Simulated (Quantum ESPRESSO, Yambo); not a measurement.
# Sr2TaGaO6 (I4/m): G0W0 with Yambo, start to end, part 3 of 3

Aim: the G0W0 gap of Sr2TaGaO6 (I4/m) on LDA, step by step.

Quantum ESPRESSO 7.5 and Yambo 5.3.0; LDA and many-body steps on it, plane waves. Known limits of the many-body steps: not at the basis limit; no spin-orbit coupling.

So far. Step 3 (Bands along the symmetry lines): The gap is 3.987 eV, as in the run before at this level. Step 4 (Empty states on the mesh, 4×4×4 mesh, 112 bands): On this mesh the gap is 3.987 eV.

## Step 5: Conversion and set-up

This step: Yambo 5.3.0; conversion and set-up on LDA, plane waves, norm-conserving pseudopotentials.

The states are converted to the many-body program's format and the q mesh is built.

On the command line:

```
> (cd o/x.save; p2y > p2y.log; mv SAVE ../..); yambo > setup.log
```

Output:

```text
 Yambo, version 5.3.0

 [02] CORE Variables Setup
 =========================

  [02.01] Unit cells
  ==================

  Cell kind             :  Unknown
  Atoms in the cell     :  Sr  Ta  Ga  O
  number of Sr atoms    :  2
  number of Ta atoms    :  1
  number of Ga atoms    :  1
  number of O  atoms    :   6

  List of atomic masses
  Mass of Sr    :  87.62000
  Mass of Ta    :  180.9500
  Mass of Ga    :  69.72300
  Mass of O     :  15.99900

  List of atomic coordinates    : [cc]
  Sr1       :  0.000000  5.267980  3.729800  order 1
  Sr2       :   5.2680     -0.29262E-15   3.7298      order 2
  Ta1       :  0.000000  0.000000  7.459599  order 3
  Ga1       :  0.000000  0.000000  0.000000  order 4
  O1       : -0.62876E-16  0.62876E-16   3.7283      order 5
  O2       :  0.20919E-15 -0.20919E-15   11.191      order 6
  O3       :   2.8142       2.4517      0.10162E-15  order 7
  O4       :  2.816262 -2.453825  7.459599  order 8
  O5       :  2.453825  2.816262  7.459599  order 9
  O6       :   2.4517       7.7218     -0.11592E-16  order 10

  Alat factors          :  7.459599  7.459599  7.459599 [a.u.]
  Direct lattice volume :  828.0637 [a.u.]
  Direct lattice vectors:  A[ 1 ]  A[ 2 ]  A[ 3 ]
   A[ 1 ]: -0.706201  0.706201  1.000000  [iru]
  -5.267980  5.267980  7.459599  [cc]
   A[ 2 ]:  0.706201 -0.706201  1.000000  [iru]
   5.267980 -5.267980  7.459599  [cc]
   A[ 3 ]:  0.706201  0.706201 -1.000000  [iru]
   5.267980  5.267980 -7.459599  [cc]

  Recip. lattice volume :  0.299555 [a.u.]
  Recip. lattice vectors:  B[ 1 ]  B[ 2 ]  B[ 3 ]
   B[ 1 ]:  0.30550E-16  0.70801      0.50000      [iku]
   0.25732E-16  0.59636      0.42115      [cc]
   B[ 2 ]:  0.70801      0.30550E-16  0.50000      [iku]
   0.59636      0.25732E-16  0.42115      [cc]
   B[ 3 ]:  0.70801      0.70801     -0.25343E-17  [iku]
   0.59636      0.59636     -0.21346E-17  [cc]

  [02.02] Symmetries
  ==================

  Inversion symmetry    : yes
  Spatial inversion     : yes
  Inversion index       :   5
  K-space Time-reversal : no
  Magnetic symmetries   : no
  Group table correct   : yes
  Symmetries units      :  [cc]

   [S 1]:   1.0000      0.48511E-16  0.62317E-16 -0.22168E-16   1.0000      0.62317E-16 -0.17149E-16  0.13570E-16   1.0000
   [S 2]:  -1.0000     -0.48511E-16  0.62317E-16  0.22168E-16  -1.0000      0.62317E-16  0.17149E-16 -0.13570E-16   1.0000
   [S 3]:  0.48511E-16  -1.0000      0.62317E-16   1.0000      0.22168E-16  0.62317E-16  0.13570E-16  0.17149E-16   1.0000
[...]
[S 7]: -0.48511E-16   1.0000     -0.62317E-16  -1.0000     -0.22168E-16 -0.62317E-16 -0.13570E-16 -0.17149E-16  -1.0000
   [S 8]:  0.48511E-16  -1.0000     -0.62317E-16   1.0000      0.22168E-16 -0.62317E-16  0.13570E-16  0.17149E-16  -1.0000

  [02.03] Reciprocal space
  ========================

  nG shells         :   6349
  nG charge         :  118925
  nG WFs            :  19269
[...]
K [12]         [rlu]:  0.250000 -0.250000 -0.500000
[...]
K [13]         [rlu]: -0.500000 -0.500000 -0.500000
         WF components:  14836
  K [14]         [rlu]: -0.23922E-16 -0.25000      0.50000
         WF components:  14830

  [02.05] Energies & Occupations
  ==============================

  [X] === General ===
  [X] Electronic Temperature                        :  0.000000  0.000000 [eV K]
  [X] Bosonic    Temperature                        :  0.000000  0.000000 [eV K]
  [X] Finite Temperature mode                       : no
  [X] El. density                                   :  0.73346E+24 [cm-3]
  [X] Fermi Level                                   :  10.04129 [eV]

  [X] === Gaps and Widths ===
  [X] Conduction Band Min                           :  3.987223 [eV]
  [X] Valence Band Max                              :  0.000000 [eV]
  [X] Filled Bands                                  :   45
  [X] Empty Bands                                   :   46  112
  [X] Direct Gap                                    :  3.987223 [eV]
  [X] Direct Gap localized at k                     :  1
  [X] Indirect Gap                                  :  3.987223 [eV]
  [X] Indirect Gap between kpts                     :  1  1
  [X] Last valence band width                       :  0.541393 [eV]
  [X] 1st conduction band width                     :  0.641850 [eV]

  E @ K [ 1]:  [eV]
  -140.5571  -91.7796  -91.7796  -91.7794  -67.1858  -33.8285  -33.8229  -33.8229
[...]
occ @ K [ 1]
[...]
E @ K [ 2]:  [eV]
[...]
occ @ K [ 2]
[...]
E @ K [ 3]:  [eV]
[...]
occ @ K [ 3]
[...]
E @ K [ 8]:  [eV]
[...]
occ @ K [ 8]
[...]
E @ K [ 9]:  [eV]
[...]
occ @ K [ 9]
[...]
E @ K [10]:  [eV]
[...]
occ @ K [10]
[...]
E @ K [11]:  [eV]
[...]
occ @ K [11]
[...]
E @ K [12]:  [eV]
[...]
occ @ K [12]
[...]
E @ K [13]:  [eV]
[...]
occ @ K [13]
[...]
E @ K [14]:  [eV]
[...]
occ @ K [14]
[...]
0.000000  0.000000  0.000000  0.000000  0.000000  0.000000  0.000000  0.000000
   0.000000  0.000000  0.000000  0.000000  0.000000  0.000000  0.000000  0.000000

 [03] Transferred momenta grid and indexing
 ==========================================

 IBZ Q-points                                      :  14
 BZ  Q-points                                      :   64

 K/Q-points units:
 rlu = crystal or reduced units; cc = cartesian coordinates; iku = interal k-units

 Q [ 1]         [rlu]:  0.000000  0.000000  0.000000
 Q [ 2]         [rlu]:  0.36207E-16  0.66471E-17  0.25000
 Q [ 3]         [rlu]: -0.72414E-16 -0.13294E-16 -0.50000
[...]
Q [ 8]         [rlu]:  0.250000  0.250000  0.250000
 Q [ 9]         [rlu]:  0.250000  0.250000 -0.250000
 Q [10]         [rlu]:  0.250000  0.500000 -0.500000
 Q [11]         [rlu]:  0.250000 -0.250000  0.250000
 Q [12]         [rlu]:  0.250000  0.750000 -0.500000
 Q [13]         [rlu]:  0.500000  0.500000 -0.500000
 Q [14]         [rlu]: -0.74454E-17 -0.25000      0.50000

  [03.01] X indexes
  =================

   [03.01.01] Sigma indexes
   ========================

 [06] Game Over & Game summary
```

## Step 6: Screening and self-energy, 4×4×4 mesh, 112 bands, screening to 95.2 eV

G0W0 replaces the xc potential by the self-energy, built once from these orbitals. Only a window of levels is corrected, while the sums run over the empty bands that the input names.

This step: G0W0 on LDA, plane waves, norm-conserving pseudopotentials.

File gw1.in:

```
HF_and_locXC
gw0
dyson
ppa
em1d
rim_cut
RandQpts= 1000000
RandGvec= 1 RL
EXXRLvcs= 104 Ry
VXCRLvcs= 416 Ry
Chimod= "HARTREE"
% BndsRnXp
 1 | 112 |
%
NGsBlkXp= 7 Ry
% LongDrXp
 1 | 1 | 1 |
%
% GbndRnge
 1 | 112 |
%
DysSolver= "n"
ExtendOut
PPAPntXp= 27.21138 eV
% QPkrange
 1 | 1 | 44 | 47 |
%
```

On the command line:

```
> OMP_NUM_THREADS=2 mpirun -n 4 yambo -F gw1.in -J gw1 -C gw1 > gw1.log
```

Output:

```text
 Yambo, version 5.3.0

 [02] CORE Variables Setup
 =========================

  [... cell, symmetries and grids as in the set-up ...]

  [02.05] Energies & Occupations
  ==============================

  [X] === General ===
  [X] Electronic Temperature                        :  0.000000  0.000000 [eV K]
  [X] Bosonic    Temperature                        :  0.000000  0.000000 [eV K]
  [X] Finite Temperature mode                       : no
  [X] El. density                                   :  0.73346E+24 [cm-3]
  [X] Fermi Level                                   :  10.04129 [eV]

  [X] === Gaps and Widths ===
  [X] Conduction Band Min                           :  3.987223 [eV]
  [X] Valence Band Max                              :  0.000000 [eV]
  [X] Filled Bands                                  :   45
  [X] Empty Bands                                   :   46  112
  [X] Direct Gap                                    :  3.987223 [eV]
  [X] Direct Gap localized at k                     :  1
  [X] Indirect Gap                                  :  3.987223 [eV]
  [X] Indirect Gap between kpts                     :  1  1
  [X] Last valence band width                       :  0.541393 [eV]
  [X] 1st conduction band width                     :  0.641850 [eV]

 [03] Transferred momenta grid and indexing
 ==========================================

 IBZ Q-points                                      :  14
 BZ  Q-points                                      :   64

 K/Q-points units:
 rlu = crystal or reduced units; cc = cartesian coordinates; iku = interal k-units

 Q [ 1]         [rlu]:  0.000000  0.000000  0.000000
 Q [ 2]         [rlu]:  0.36207E-16  0.66471E-17  0.25000
 Q [ 3]         [rlu]: -0.72414E-16 -0.13294E-16 -0.50000
 Q [ 4]         [rlu]:  0.13627E-17  0.25000     -0.29118E-16
 Q [ 5]         [rlu]:  0.45594E-16  0.25000      0.25000
 Q [ 6]         [rlu]: -0.58237E-16 -0.50000      0.14150E-15
 Q [ 7]         [rlu]: -0.27254E-17 -0.50000      0.25000
 Q [ 8]         [rlu]:  0.250000  0.250000  0.250000
 Q [ 9]         [rlu]:  0.250000  0.250000 -0.250000
 Q [10]         [rlu]:  0.250000  0.500000 -0.500000
 Q [11]         [rlu]:  0.250000 -0.250000  0.250000
 Q [12]         [rlu]:  0.250000  0.750000 -0.500000
 Q [13]         [rlu]:  0.500000  0.500000 -0.500000
 Q [14]         [rlu]: -0.74454E-17 -0.25000      0.50000

 [04] Coloumb potential Random Integration (RIM)
 ===============================================

  [04.01] RIM initialization
  ==========================

  * Diagonal components only detected *

  8 x (sBL volume)        :  0.037444 [a.u.]
  sBZ random points       :  1000000
  Points outside the sBZ  :   7968072
  RL volume               :  0.299555 [a.u.]
  Integrated volume       :  0.300755 [a.u.]

  [04.02] RIM integrals
  =====================

  Gamma point sphere radius             :  0.060685 [a.u.]
  Points outside the sphere             :   800485
  [Int_sBZ(q=0) 1/q^2]*(Vol_sBZ)^(-1/3) =:  7.776456
                                 should be <:  7.795600

  Summary of Coulomb integrals for non-metallic bands |Q|[au] RIM/Bare

  Q [1] 0.100000E-4 0.997544 * Q [4] 0.182518 1.070276
  Q [9] 0.210574 1.068692 * Q [2] 0.210844 1.068059
  Q [7] 0.297987 1.029397 * Q [11] 0.298178 1.029804
  Q [10] 0.349279 1.023445 * Q [14] 0.349604 1.023075
  Q [5] 0.349604 1.023564 * Q [6] 0.365036 1.020035
  Q [13] 0.421148 1.017614 * Q [3] 0.421688 1.016932
  Q [12] 0.470978 1.014638 * Q [8] 0.471340 1.014552

 [05] Dipoles
 ============

  [05.01] Setup: observables and procedures
  =========================================

  [WARNING] [x,Vnl] slows the Dipoles computation. To neglect it rename the ns.kb_pp file

 [06] Dynamic Dielectric Matrix (PPA)
 ====================================

 [WR./gw1//ndb.pp]---------------------------------------------------------------
  Brillouin Zone Q/K grids (IBZ/BZ)                :   14   64   14   64
  RL vectors                                       :  19275 [WF]
  Coulomb cutoff potential                         : none
  Electronic Temperature                           :  0.000000 [K]
  Bosonic    Temperature                           :  0.000000 [K]
  PPA    diel. fun.  energies                      : Slater exchange(X)+Perdew & Wang(C)
  wavefunctions                                    : Slater exchange(X)+Perdew & Wang(C)
  Global Gauge                                     : length
  X matrix size                                    :  267
  X band range                                     :    1  112
  X e/h energy range                               : -1.000000 -1.000000 [eV]
  X Time ordering                                  : R
  X Hxc Kernel                                     : HARTREE
  X Drude frequency                                :  0.000000  0.000000
  X poles                                          :  100.0000 [o/o]
  RL vectors in the sum                            :  19275
  [r,Vnl] included                                 : yes
  Field direction                                  :  0.577350E-5  0.577350E-5  0.577350E-5
  BZ energy Double Grid                            : no
  BZ energy DbGd points                            : 0
  BZ Q point size factor                           : -1.000000
  X Optical Averaged directions                    : none

 [07] Local Exchange-Correlation + Non-Local Fock
 ================================================

 [VXC] Plane waves :  118925
 [EXS] Plane waves :  14857

 QP @ state[ 1 ] K range:  1  1
 QP @ state[ 1 ] b range:   44   47

 [xc] Functional : Slater exchange(X)+Perdew & Wang(C)
 [xc] LIBXC used to calculate xc functional
  PP Number of Atomic Species                      :   4
  NLCC RL compoments                               :  118925
  PP Number of Atomic Species                      :   4
  NLCC RL compoments                               :  118925

 [xc] E_xc :  -57.44213 [Ha]
      E_xc :  -114.8843 [Ry]

  Local XC kind (lXC) : Slater exchange(X)+Perdew & Wang(C)
  Non-Local XC kind (nlXC) : Hartree-Fock

  Corrections @ K [1] :  [eV]
 <44|nlXC|44> = -25.13705  0.55607E-17 <44|lXC|44> = -19.85020 -0.37763E-15
 <45|nlXC|45> = -25.13705  0.41339E-17 <45|lXC|45> = -19.85020 -0.18882E-15
 <46|nlXC|46> = -10.06136 -0.42839E-18 <46|lXC|46> = -15.83417 -0.18882E-15
 <47|nlXC|47> = -10.06136 -0.14002E-17 <47|lXC|47> = -15.83417  0.18881E-15

 [08] Dyson equation: Newton solver
 ==================================

  [08.01] G0W0 (W PPA)
  ====================

  [  GW  ] Bands range     :    1  112
  [GW/PPA] G damping       :  0.100000 [eV]

  QP @ state[ 1 ] K range:  1  1
  QP @ state[ 1 ] b range:   44   47

   Sc/G bands                                       :    1  112
   Sc/G damping                                     :  0.100000 ev
   Sc bands terminator                              : no
   Sx RL components                                 :  14857

   QP @ state[ 1 ] K range                          :  1  1
   QP @ state[ 1 ] b range                          :   44   47
   GF energies kind                                 : Slater exchange(X)+Perdew & Wang(C)
   GF WF`s kind                                     : Slater exchange(X)+Perdew & Wang(C)
   Xs energies kind                                 : Slater exchange(X)+Perdew & Wang(C)
   Xs WF`s kind                                     : Slater exchange(X)+Perdew & Wang(C)

 [11] Game Over & Game summary
```

This step gave:

```
G0W0 gap on the points computed              : 6.257 eV
starting gap on the mesh                     : 3.987 eV
k of the valence top                         : 0, 0, 0
k of the conduction bottom                   : 0, 0, 0
least direct G0W0 gap on the computed points : 6.257 eV
Z at the valence top                         : 0.7844
Z at the conduction bottom                   : 0.8316
```

The gap on the mesh goes from 3.99 eV to 6.26 eV, a correction of +2.27 eV.

Limits: finite bands, cutoff and mesh; no spin-orbit coupling. v1 is the top filled band, c1 the lowest empty one. The levels before and after the correction (eV, zero at the valence-band top of each column):

|  | conduction bottom | valence top |
| --- | --- | --- |
| Kohn-Sham | 3.99 | 0.00 |
| G0W0 | 6.26 | 0.00 |

|  | level | energy (eV) |
| --- | --- | --- |
| Kohn-Sham | Γ v2-v1 | 0.000 |
| Kohn-Sham | Γ c1-c2 | 3.987 |
| G0W0 | Γ v2-v1 | 0.000 |
| G0W0 | Γ c1-c2 | 6.257 |

## Step 7: Where the time went

Times are wall times on the hardware named with each run, good to a factor of about two.

| step | time | memory (GiB) |
| --- | --- | --- |
| ground state | 2 min | 2.0 |
| bands along the symmetry lines | 55 s | 1.4 |
| empty states on the mesh | 33 s | 1.2 |

## Step 8: Summary of results

```json
{"LDA gap": "3.99 eV, direct", "G0W0 gap on the mesh": "6.26 eV", "GW settings": "4×4×4 mesh, 112 bands, screening to 95.2 eV, Godby-Needs plasmon pole", "known limits": "not at the basis limit; no spin-orbit coupling"}
```

What this shows: G0W0 moves the gap on the mesh from 3.99 eV to 6.26 eV (+2.27 eV), with Z of 0.78 and 0.83 at the edges. Only 1 of the mesh's irreducible points was corrected, so a valley elsewhere could overtake. The dearest step here is «screening and self-energy». Bands and cutoff are finite, so the gap is not at the basis limit. The miss can reach some tenths of an eV and take either sign; the mesh is an error of its own. In the G0W0 run levels were corrected at 1 k point alone, so a gap called «on the mesh» is the least over those, and an edge elsewhere would be missed. The many-body steps are scalar-relativistic: spin-orbit coupling is not in them.

[Paths, hosts, dates, memory and timing lines, banners, echoed tables and standing remarks are left out of the program output.]

[Logs are printed without paths, hosts, clocks, repeated set-up lines and the standing remarks that a program may print on its own settings, such as how far it seeks lower states.]

[Runs of the session that timed out or met a known fault of the program may be left out.]

[Hosts, paths, dates, database ids (printed as entryN), source tags and the programs' standing remarks are cut or masked in the printed files.]
